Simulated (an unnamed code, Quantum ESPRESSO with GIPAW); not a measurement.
## Shieldings and field gradients in CaC2

Wanted: NMR shieldings and quadrupolar couplings for each site of CaC2.

Method: DFT, PBE, plane-wave PAW (pslibrary 1.0.0 recipes), scalar-relativistic, GIPAW; a patched development version of the program, in Quantum ESPRESSO with GIPAW 8.0dev (patched build).

Report form: the programs' logs are mostly left out.

## Step 1: Starting point

Symmetry: I4/mmm, No. 139, tetragonal system. Conventional cell: a = 3.869 Å, b = 3.869 Å, c = 6.404 Å, α = 90.00°, β = 90.00°, γ = 90.00°. Ca has 10 C at 2.57 to 2.81 Å nearest. Nearest to C lie 1 C at 1.26 Å and 5 Ca at 2.57 to 2.81 Å. Farther neighbours are not listed.

The cell is a computed entry of the Materials Project; it need not be the form that is stable at ambient conditions.

This structure had its atoms relaxed beforehand (DFT, PBE, plane-wave PAW, default files (PAW set soft_2), scalar-relativistic, the unnamed code), starting from the database entry, since shieldings follow bond lengths closely.

## Step 2: The SCF step

GIPAW is a response on top of the ground state, so the wavefunctions come first. Their errors pass straight into the induced current, hence the tight threshold. No empty states are asked for: the response is solved without them. The mesh has a spacing of 0.26 Å⁻¹ at most. The PAW files were made with ld1.x from the pslibrary 1.0.0 recipes, with GIPAW reconstruction switched on.

Input file scf.in:

```
&control
  calculation = 'scf'
  prefix = 'x'
  outdir = './tmp/'
  pseudo_dir = './'
/
&system
  ibrav = 0
  nat = 3
  ntyp = 2
  ecutwfc = 55
  ecutrho = 330
  nbnd = 9
/
&electrons
  conv_thr = 1.0d-10
  mixing_beta = 0.7
  electron_maxstep = 100
/
ATOMIC_SPECIES
  Ca 40.078 Ca.pbe-spn-kjpaw_psl.1.0.0-gipaw.UPF
  C 12.011 C.pbe-n-kjpaw_psl.1.0.0-gipaw.UPF
CELL_PARAMETERS angstrom
  -1.93429860 1.93429860 3.20211124
  1.93429860 -1.93429860 3.20211124
  1.93429860 1.93429860 -3.20211124
ATOMIC_POSITIONS crystal
  Ca 0.00000000 0.00000000 0.00000000
  C 0.40160079 0.40160079 -0.00000000
  C 0.59839921 0.59839921 -0.00000000
K_POINTS automatic
  9 9 9 0 0 0
```

Command:

```sh
$ mpirun -np 2 pw.x -nk 2 -in scf.in > scf.out
```

It converged in 31 cycles to an estimated accuracy of 6e-12 Ry, on 75 irreducible k-points.

## Step 3: Magnetic response

A uniform field breaks periodicity, so gipaw.x applies it as a wave of small q and takes the limit. It solves for the first-order states, builds the induced current and gets the field at each nucleus by Biot–Savart; the PAW spheres add what the smooth waves miss near the nuclei. pawproj makes the reconstruction use the PAW data sets' own projectors.

Input file nmr.in:

```
&inputgipaw
  job = 'nmr'
  prefix = 'x'
  tmp_dir = './tmp/'
  restart_mode = 'from_scratch'
  verbosity = 'low'
  q_gipaw = 0.01
  spline_ps = .true.
  conv_threshold = 1.0d-14
  use_nmr_macroscopic_shape = .true.
  pawproj(1) = .true.
  pawproj(2) = .true.
/
```

Command:

```sh
$ mpirun -np 2 gipaw.x -in nmr.in > nmr.out
```

The f-sum rule is met to 5.0e-4 of 18.8 (0.003 %). Converged shieldings require that this miss be small, but a small miss does not prove them.

From the symmetric part of each tensor, with principal values σ11 ≤ σ22 ≤ σ33: σ_iso is their mean, the span is σ33 − σ11 and the skew 3(σ_iso − σ22)/span. (gipaw.x prints an anisotropy in another convention.)

```
site  atom no.  atoms in cell  σ_iso (ppm)  span (ppm)  skew
  Ca         1              1         1029          18  1.00
   C         2              2        -59.6       365.5  1.00
```

The printed totals hold a macroscopic shape term of 4.6 ppm, which is taken off the shieldings here and below (some reference lines add a sphere's term back, as they say). It is the term of a spherical sample, from the valence susceptibility, a rough estimate, since the susceptibility converges slowly and lacks part of the PAW terms. Differences within the crystal don't depend on it, but shieldings of different compounds can't be compared to better than a few ppm without it.

An axis of order three or more runs through Ca and C, so two principal values coincide and the skew is ±1. In this run the largest span is that of C (site symmetry 4mm), with principal values -181.4, -181.4 and 184.1 ppm. On C the most shielded direction lies along its short bond to C: a field along the bond can't mix the bonding orbital with those across it, so the paramagnetic term is smallest there.

How the isotropic values are made up (ppm). The core part is that of the free atom's core; bare is the current of the smooth valence states; the last two are what the PAW spheres add to the diamagnetic and the paramagnetic current:

```
site    core    bare  reconstruction, dia  reconstruction, para
  Ca  1265.0    81.8                 -4.2                -314.1
   C   200.5  -105.7                  4.4                -158.7
```

## Step 4: Electric field gradients

43Ca has a quadrupole moment, which couples to the field gradient and broadens the lines. The gradient is a property of the ground-state density and needs no response; it is taken from a second code that counts the whole PAW charge. C_Q = eQV_zz/h, with Q = -0.0408 barn for 43Ca.

This step: DFT, PBE, plane-wave PAW, default files (PAW set soft_2), scalar-relativistic, field gradients (unnamed code), on the same atoms.

Input file input.yaml:

```yaml
crystal:
  lattice:
    - [-1.9342985994, 1.9342985994, 3.2021112425]
    - [1.9342985994, -1.9342985994, 3.2021112425]
    - [1.9342985994, 1.9342985994, -3.2021112425]
  atoms:
    - { symbol: Ca, position: [0.0, 0.0, 0.0] }
    - { symbol: C, position: [0.4016007875, 0.4016007875, 0.0] }
    - { symbol: C, position: [0.5983992125, 0.5983992125, 0.0] }
kpoints:
  mp_grid: { grid: [9, 9, 9] }
scf:
  occupations: { method: fixed }
hamiltonian:
  xc: pbe
output:
  forces: false
  stress: false
  efg: { quadrupole_moments_barn: { Ca: -0.0408 } }
```

Command:

```sh
$ dft run input.yaml --threads 2 --pin off --max-ram 4096MiB --backend cpu --events-out ev --progress --plain --runs-dir out
```

Run time: 1.2 s. Hardware: 2 threads; peak memory 0.33 GiB.

The same from gipaw.x, job efg, which warns that it leaves out the neighbours' augmentation charge. V_zz in 10²¹ V/m²:

```
site  unnamed  gipaw.x  η_Q, first  η_Q, second
  Ca  -3.992   -4.029        0.00         0.00
   C  -6.854   -7.764        0.00         0.00
```

Among gradients over 0.05 the ratio is farthest from one on C, by 13 %; the first column is used below.

Among nuclei of half-integer spin the second-order effect is largest for 43Ca on Ca (spin 7/2, C_Q 3.94 MHz): at 9.4 T it moves the centre of gravity of the MAS line by -54 ppm from δ_iso, and by a quarter of that at twice the field, by δ_Q = −(3/40)(C_Q/ν0)²(1 + η²/3)[I(I+1) − 3/4]/[I²(2I−1)²] × 10⁶ ppm with ν0 = 27.0 MHz.

## Step 5: Sites, surroundings and shifts

Covalently bonded atoms count as neighbours within 1.18 times the sum of their radii. Otherwise a cation's neighbours lie within 1.2 times its shortest bond (1.3 for large cations, each anion's radius taken off where they differ), and an anion's are the cations that count it.

```
site  atom no.  atoms in cell   surroundings     bonds (Å)  σ_iso (ppm)  C_Q (MHz)   η_Q
  Ca         1              1          CaC10  2.57 to 2.81         1029       3.94  0.00
   C         2              2  1 C neighbour         1.260        -59.6          -     -
```

Simulated spectrum: 13C MAS at 12.5 kHz, 18.8 T (201.3 MHz), lines broadened by 1.2 ppm; the axis counts ppm from the isotropic position of C, as −Δσ; rigid lattice, with dipolar and J couplings left out. Its lines over 1.5 % of the strongest:

```
offset (ppm)  area
       186.3  0.06
       124.2  0.42
        62.1  1.00
         0.0  0.48
       -62.1  0.20
      -124.2  0.46
      -186.3  0.18
      -248.4  0.08
      -310.5  0.02
```

Spinning sidebands lie 62.1 ppm apart.

Simulated spectrum: 43Ca fast MAS, 23.5 T (67.4 MHz), central transition to second order, lines broadened by 3 ppm; the axis counts ppm from the isotropic position of Ca, as −Δσ; rigid lattice, with dipolar and J couplings and satellite transitions left out.

| offset (ppm) | intensity |
| --- | --- |
| 9.6 | 0.00 |
| 8.3 | 0.00 |
| 6.9 | 0.01 |
| 5.5 | 0.01 |
| 4.3 | 0.01 |
| 2.9 | 0.02 |
| 1.5 | 0.03 |
| 0.3 | 0.05 |
| -1.1 | 0.18 |
| -2.5 | 0.61 |
| -3.7 | 0.98 |
| -4.2 | 1.00 |
| -5.1 | 0.92 |
| -6.5 | 0.75 |
| -7.9 | 0.68 |
| -9.1 | 0.66 |
| -10.5 | 0.70 |
| -11.9 | 0.81 |
| -12.5 | 0.84 |
| -13.1 | 0.80 |
| -14.5 | 0.48 |
| -15.9 | 0.21 |
| -17.1 | 0.13 |
| -18.5 | 0.11 |
| -19.9 | 0.10 |
| -21.2 | 0.07 |
| -22.5 | 0.03 |
| -23.9 | 0.01 |
| -25.2 | 0.01 |
| -26.5 | 0.00 |
| -27.9 | 0.00 |
| -29.2 | 0.00 |
| -30.5 | 0.00 |
| -31.9 | 0.00 |
| -33.2 | 0.00 |
| -34.5 | 0.00 |

Most prominent maxima (ppm: height): -4.2: 1.00, -12.5: 0.84.

## Step 6: Result

Each row names what was changed: the structure as given shows what the relaxation did; another mesh tests the sampling of the zone; another functional shows how far the paramagnetic term hangs on the exchange-correlation form.

Changes of σ_iso (ppm) against the run above (PBE, cutoffs 55 and 330 Ry, mesh 9×9×9).

```
                           run  f-sum miss     Ca     C
            structure as given      4.0e-4   +0.3  +2.5
mesh 5×5×5 (coarse on purpose)      0.0029   -0.1  +0.8
                      Wu-Cohen      5.0e-4  -10.8  -2.1
```

The largest move is -10.8 ppm, on Ca, from Wu-Cohen.

## Step 7: A bad input

For contrast, the same job on a spoilt input.

Changes to scf.in since step 2:

```diff
@@ -15,3 +15,3 @@
 &electrons
-  conv_thr = 1.0d-10
+  conv_thr = 1.0d-04
   mixing_beta = 0.7
```

Command:

```sh
$ mpirun -np 2 pw.x -nk 2 -in scf.in > scf.out
```

This SCF reached its threshold; then the response:

nmr.in is that of step 3.

Command:

```sh
$ mpirun -np 2 gipaw.x -in nmr.in > nmr.out
```

The run was cut off at the time limit set for it, so what the fault does to the result is not seen. The fault: a loose SCF threshold. Errors of the ground-state wavefunctions pass into the induced current.

## Step 8: Outcome

```
13C shielding without shape term  : -59.6 ppm
43Ca shielding without shape term : 1029 ppm
43Ca size of C_Q                  : 3.94 MHz
```

**Reading.** 13C has one site (1 C neighbour), with isotropic shielding -59.6 ppm (shape term left out). A shift needs a reference, δ = σ_ref − σ, fixed on measured compounds; these shieldings lie outside the range that the measured compounds cover, so none is given. A finer mesh and a higher cutoff were not carried through on these files. The run with mesh 5×5×5 is off by 0.76 ppm on C. The largest change with the functional is 10.8 ppm in absolute shielding; part of that drops out once each functional has its own reference line. This build of gipaw.x prints that it is not audited and that its numbers are no references by themselves. It also reports spline_ps as false although the input sets it; why was not traced. pw.x warned of eigenvalues not converged in some cycles of 3 ground-state runs, which then met the threshold.

[Logs are printed without paths, hosts, clocks, repeated set-up lines and the standing remarks that a program may print on its own settings, such as how far it seeks lower states.]

[Hosts, paths, dates, database ids (printed as entryN), source tags and the programs' standing remarks are cut or masked in the printed files.]

[Where no reference line passes its bar on scatter, no shift is given, so a measured shift of this compound may stand uncompared.]
